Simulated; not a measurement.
# G0W0 on several functionals: WO3 (P4/ncc), part 2 of 2

One-shot GW is not self-consistent; how far does the start matter for WO3 (P4/ncc)?

G0W0 on several functionals, plane waves, PAW. Known limits of the many-body steps: not at the basis limit; no spin-orbit coupling; coarse k mesh.

So far. Step 2 (G0W0 on LDA): The gap on the mesh goes from 0.79 eV to 1.75 eV, a correction of +0.96 eV. Between the two edge states, bare exchange in place of the xc potential would open the gap by 9.77 eV, and correlation takes back 8.81 eV.

In doubt: masses and optical values from hybrid runs of this build are listed as unsure (step 4), which bears on the screening that GW takes from such a start.

## (3) G0W0 on PBEsol

The same correction from a different start measures what one shot leaves open.

This step: G0W0 on PBEsol, plane waves, PAW.

The input, input.yaml:

```yaml
crystal:
  lattice:
    - [5.2885, 0.0, 0.0]
    - [0.0, 5.2885, 0.0]
    - [0.0, 0.0, 7.8626]
  atoms:
    - { symbol: W, position: [0.5, 0.0, 0.282010895] }
    - { symbol: W, position: [0.0, 0.5, 0.217989105] }
    - { symbol: W, position: [0.0, 0.5, 0.717989105] }
    - { symbol: W, position: [0.5, 0.0, 0.782010895] }
    - { symbol: O, position: [0.2211397811, 0.7788602189, 0.25] }
    - { symbol: O, position: [0.7211397811, 0.7211397811, 0.25] }
    - { symbol: O, position: [0.7788602189, 0.2211397811, 0.25] }
    - { symbol: O, position: [0.2788602189, 0.2788602189, 0.25] }
    - { symbol: O, position: [0.2788602189, 0.7211397811, 0.75] }
    - { symbol: O, position: [0.7788602189, 0.7788602189, 0.75] }
    - { symbol: O, position: [0.7211397811, 0.2788602189, 0.75] }
    - { symbol: O, position: [0.2211397811, 0.2211397811, 0.75] }
    - { symbol: O, position: [0.5, 0.0, 0.0052932372] }
    - { symbol: O, position: [0.0, 0.5, 0.4947067628] }
    - { symbol: O, position: [0.0, 0.5, 0.9947067628] }
    - { symbol: O, position: [0.5, 0.0, 0.5052932372] }
kpoints:
  mp_grid: { grid: [4, 4, 2] }
hamiltonian:
  xc: pbesol
scf:
  occupations: { method: fixed }
gw:
  n_empty_bands: 1010
  ecut_chi: 160.0
  qp_bands: [v4, c4]
  qp_kpoints: band_edges
  screening: { model: contour_deformation }
```

Started as:

```
dft run input.yaml --threads 3 --pin off --max-ram 92160MiB --backend cuda --events-out ev --progress --plain --runs-dir out --devices 1 --max-vram 13GiB  # rebuilt from the run's record
```

Numbers of over 12 decimals in the logs are rounded to 6 here.

Log:

```text
GPUs: using 1 of 1 available (devices: 1).
[...]
GPU FFT provider: cuFFT
GPU libraries: cuBLAS 13.8.2, cuFFT 12.4.0, cuSOLVER 12.3.4
Crystal: 16 atoms, lattice volume = 219.903 Å³
Basis set: ecut = 420 eV, 4291 PW (Γ)
Bands: 80, of which v1, the nominal top of the filled ones, is band 64 counted from 1 (63 counted from 0)
Symmetry: 16 space group operations
[...]
k-points: 12 of 32
[...]
GPU buffer pool allocated for 69984 grid points (all kernels)
[...]
SCF iter   1: F=—  HF=-47760.959661 eV  |F-HF|=—  |Δ(HF+E_count)|=         —  Δρ=1.71e-2  dr2=5.64e-1  ethr=1.77e-3  ⟨swp⟩=4.8  Hψ=3300  notcnv=0  defer=154
[...]
SCF iter   8: F=-47760.839301 eV  HF=-47760.839301 eV  |F-HF|=7.39e-8  |Δ(HF+E_count)|=   7.76e-7  Δρ=3.08e-6  dr2=3.60e-8  ethr=7.81e-11  ⟨swp⟩=11.2  Hψ=3529  notcnv=0
SCF 1 converged in 8 iterations: F = -47760.839301 eV  dr2 = 3.60e-8
[...]
NSCF: frozen V_eff on 12 k-points
[...]
G₀W₀ screening: q 1/12
[... further progress lines ...]
SCF converged after 8 iterations
Free energy (F): -47760.839301 eV
[...]
Internal energy: -47760.839301 eV  (E = F + TS)
E sigma→0 (E₀):  -47760.839301 eV
Fermi energy:    5.933745 eV
[...]
--- Band table (eV; the first three rows and the last of 12) ---
  k-point 0: bands = [... 60 lower, 5.8121, 5.8121, 5.9329, 5.9331, 6.7668, 6.7752, 7.6432, 7.6432, ... 12 higher]
  k-point 1: bands = [... 60 lower, 5.2187, 5.2187, 5.9337, 5.9337, 6.7711, 6.7711, 8.8628, 8.8628, ... 12 higher]
  k-point 2: bands = [... 60 lower, 5.6753, 5.7465, 5.7512, 5.7606, 7.8971, 7.9385, 8.1520, 8.3249, ... 12 higher]
  k-point 11: bands = [... 60 lower, 5.1955, 5.1955, 5.1955, 5.1955, 8.9389, 8.9389, 8.9389, 8.9389, ... 12 higher]
[...]
0    61      5.8121   -26.0676     4.4702   -21.2005  0.6971     5.4107     5.4153  root
     0    62      5.8121   -26.0676     4.4702   -21.2005  0.6971     5.4107     5.4153  root
     0    63      5.9329   -26.1670     4.6402   -21.1747  0.6926     5.5771     5.5807  root
     0    64      5.9331   -26.1537     4.6370   -21.1636  0.6928     5.5764     5.5801  root
     0    65      6.7668   -15.5923    -4.1752   -20.3319  0.7711     7.3380     7.3313  root
     0    66      6.7752   -15.5437    -4.1967   -20.3052  0.7712     7.3467     7.3399  root
     0    67      7.6432   -15.7636    -3.9700   -20.4070  0.7601     8.3278     8.3167  root
     0    68      7.6432   -15.7636    -3.9700   -20.4070  0.7601     8.3278     8.3167  root
[...]
11    65      8.9389   -16.6378    -4.2625   -21.6350  0.7388     9.6903     9.6736  root
    11    66      8.9389   -16.6378    -4.2625   -21.6350  0.7388     9.6903     9.6736  root
    11    67      8.9389   -16.6378    -4.2625   -21.6350  0.7388     9.6903     9.6736  root
    11    68      8.9389   -16.6378    -4.2625   -21.6350  0.7388     9.6903     9.6736  root
```

It took 1.9 min on 1 × NVIDIA H100 80GB HBM3 (shared by 6 runs) with 3 threads of AMD EPYC 7R13 (Zen 3), shared host; peak memory 4.3 GiB.

Numbers from this step:

```
bands summed                                 : 1074
RPA ε∞ on this mesh (eigenvalues)            : 4.972, 9.122, 9.122
plane waves in the screening matrix          : 1025
q-points in the mesh                         : 32
G0W0 gap on the mesh                         : 1.750 eV
k of the valence top                         : 0, 0, -0.5
k of the conduction bottom                   : 0, 0, 0
starting gap on the mesh                     : 0.8331 eV
Z at the valence top                         : 0.6926
Z at the conduction bottom                   : 0.7711
least direct G0W0 gap on the computed points : 1.751 eV
```

Against the run with 4×4×2 mesh, 1010 empty bands, screening to 160 eV on LDA, the gap moves by −0.003 eV, while the start moved by +0.04 eV.

## (4) G0W0 on HSE06

This step: G0W0 on HSE06, plane waves, PAW.

input.yaml, as its differences from that of step 3:

```diff
@@ -25,3 +25,3 @@
 hamiltonian:
-  xc: pbesol
+  xc: hse06
 scf:
```

Log:

```text
GPUs: using 1 of 1 available (devices: 1).
[...]
davidson cushion auto → on  (no smearing: the cushion is to keep the highest requested band from converging to the state above it; pin scf.eigensolver.cushion to override)
[...]
GPU FFT provider: cuFFT
GPU libraries: cuBLAS 13.8.2, cuFFT 12.4.0, cuSOLVER 12.3.4
Crystal: 16 atoms, lattice volume = 219.903 Å³
Basis set: ecut = 420 eV, 4291 PW (Γ)
[...]
0    67      7.9195   -15.2879    -3.9552   -19.7067  0.8008     8.3853     8.3831  root
     0    68      7.9195   -15.2879    -3.9552   -19.7067  0.8008     8.3853     8.3831  root
[...]
11    65      9.2899   -16.2076    -4.1459   -20.8771  0.7843     9.8170     9.8134  root
    11    66      9.2899   -16.2076    -4.1459   -20.8771  0.7843     9.8170     9.8134  root
    11    67      9.2899   -16.2076    -4.1459   -20.8771  0.7843     9.8170     9.8134  root
    11    68      9.2899   -16.2076    -4.1459   -20.8771  0.7843     9.8170     9.8134  root
[key lines of the parts left out:]
Free energy (F): -48352.864771 eV
Fermi energy:    4.985462 eV
```

Elapsed: 4.7 min, on 1 × NVIDIA H100 80GB HBM3 (shared by 6 runs) with 3 threads; peak memory 4.7 GiB.

Numbers from this step:

```yaml
bands_summed: 1074
rpa_eps_infinity_on_this_mesh_eigenvalues: 3.901, 5.447, 5.447
plane_waves_in_the_screening_matrix: 1025
g0w0_gap_on_the_mesh: 2.034 eV
k_of_the_valence_top: 0, 0, -0.5
k_of_the_conduction_bottom: 0, 0, 0
starting_gap_on_the_mesh: 2.019 eV
least_direct_g0w0_gap_on_the_computed_points: 2.034 eV
```

Against the run with 4×4×2 mesh, 1010 empty bands, screening to 160 eV on PBEsol, the gap moves by +0.28 eV, while the start moved by +1.19 eV.

## (5) The starts together

All on the 4×4×2 mesh with 1010 empty bands and screening to 160 eV. Times are wall times on 1 × NVIDIA H100 80GB HBM3 (shared by 6 runs) with 3 threads of AMD EPYC 7R13 (Zen 3), shared host. The host was busy with other work, so they are no guide to cost.

| start | starting gap (eV) | shift (eV) | G0W0 gap (eV) | RPA ε∞ (harmonic mean) | Z (valence, conduction) | time |
| --- | --- | --- | --- | --- | --- | --- |
| LDA | 0.79 | +0.96 | 1.75 | 7.31 | 0.69, 0.77 | 1.7 min |
| PBEsol | 0.83 | +0.92 | 1.75 | 7.14 | 0.69, 0.77 | 1.9 min |
| HSE06 | 2.02 | +0.01 | 2.03 | 4.81 | 0.74, 0.81 | 4.7 min |

The parts of the quasiparticle energy at the two band edges (eV; QP = start + Σx + Σc − Vxc):

| run | edge | start | Σx | Σc | Vxc | Z | QP |
| --- | --- | --- | --- | --- | --- | --- | --- |
| LDA | valence top | 5.67 | -26.15 | 4.56 | -21.39 | 0.69 | 5.48 |
| LDA | conduction bottom | 6.46 | -15.59 | -4.24 | -20.61 | 0.77 | 7.23 |
| PBEsol | valence top | 5.93 | -26.17 | 4.64 | -21.17 | 0.69 | 5.58 |
| PBEsol | conduction bottom | 6.77 | -15.59 | -4.18 | -20.33 | 0.77 | 7.33 |
| HSE06 | valence top | 4.99 | -26.31 | 4.23 | -22.39 | 0.74 | 5.28 |
| HSE06 | conduction bottom | 7.00 | -15.11 | -4.16 | -19.58 | 0.81 | 7.32 |

For a hybrid start, Vxc holds its share of exact exchange.

## (6) Summary of results

| Quantity | Value |
| --- | --- |
| G0W0@LDA | 1.75 eV (start 0.79 eV) |
| G0W0@PBEsol | 1.75 eV (start 0.83 eV) |
| G0W0@HSE06 | 2.03 eV (start 2.02 eV) |
| known limits | not at the basis limit; no spin-orbit coupling; coarse k mesh |

In words: The starting gaps span 1.23 eV and the G0W0 gaps 0.28 eV. Between LDA and HSE06, 0.28 eV of the 1.23 eV survives, 23 %. HSE06 screens less than LDA (ε∞ 4.81 against 7.31). Of the 0.28 eV by which its G0W0 gap is higher, the correlation part gives +0.43 eV, and exchange with the one-particle terms, which follow the orbitals, −0.14 eV. The smallest correction, +0.01 eV, is on HSE06, the start nearest to reproducing itself. Bands and cutoff are finite, so the gap is not at the basis limit. The miss can reach some tenths of an eV and take either sign; the mesh is an error of its own. The 4×4×2 mesh is coarse for this cell (its supercell is 16 Å along the shortest edge). The RPA ε∞ on it, from the LDA start, is 5.04 and 9.43; such meshes misread the long-range screening, most where the gap is narrow. The many-body steps are scalar-relativistic: spin-orbit coupling is not in them.

[Paths, hosts, dates, memory and timing lines, banners, echoed tables and standing remarks are left out of the program output.]

[Logs are printed without paths, hosts, clocks, repeated set-up lines and the standing remarks that a program may print on its own settings, such as how far it seeks lower states.]

[Runs of the session that timed out or met a known fault of the program may be left out.]

[Cells called generated may have been cut or substituted from an entry of the Crystallography Open Database or the Materials Project.]

[Hosts, paths, dates, database ids (printed as entryN), source tags and the programs' standing remarks are cut or masked in the printed files.]
